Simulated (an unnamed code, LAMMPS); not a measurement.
## Glassy CaAl2SiO6 (130 atoms): a reference run and its variants

Density of this cell: 2.90 g/cm³. The cell holds 130 atoms: 26 Al, 13 Ca, 78 O and 13 Si. Its edges and angles: a = 11.756 Å, b = 11.756 Å, c = 11.756 Å, α = 90.0°, β = 90.0°, γ = 90.0°. 130 atoms (26 Al, 13 Ca, 78 O, 13 Si) placed at random at 2.9 g/cm³, melted at 4500 K for 20 ps at fixed volume with the Morse and Coulomb pair potential with partial charges (Pedone, Malavasi, Menziani, Cormack and Segre, J. Phys. Chem. B 110, 11780 (2006)). Quenched from 4500 K to 300 K at 10 K/ps and fixed volume, held 5 ps.

Geometry: as built.

Reference run: Kohn-Sham DFT, PBE, PAW (set soft_2), plane waves (unnamed code), cutoff 420 eV, Γ point, fermi-dirac smearing of 0.05 eV.

| Quantity | Value |
| --- | --- |
| r.m.s. force component | 1.27 eV/Å |
| pressure | 5.305 GPa |
| gap (highest filled to lowest empty level) | 3.404 eV |
| SCF cycles | 9 |
| time | 21 s on 8 threads of Arm Neoverse V2, shared host |

Variants, in no order:
A. functional PBEsol
B. cutoff 250 eV
C. support functions high
D. dispersion D3(BJ)+ATM

Q: Order the variants from the smallest to the largest r.m.s. change of the forces.

C, D, A, B.

```tsv
variant	Δ force, r.m.s. (meV/Å)	share of r.m.s. force (%)
C. support functions high	0.661	0.052
D. dispersion D3(BJ)+ATM	6.85	0.539
A. functional PBEsol	40.5	3.19
B. cutoff 250 eV	136	10.7
```

[Logs are printed without paths, hosts, clocks, repeated set-up lines and the standing remarks that a program may print on its own settings, such as how far it seeks lower states.]

[Hosts, paths, dates, database ids (printed as entryN), source tags and the programs' standing remarks are cut or masked in the printed files.]
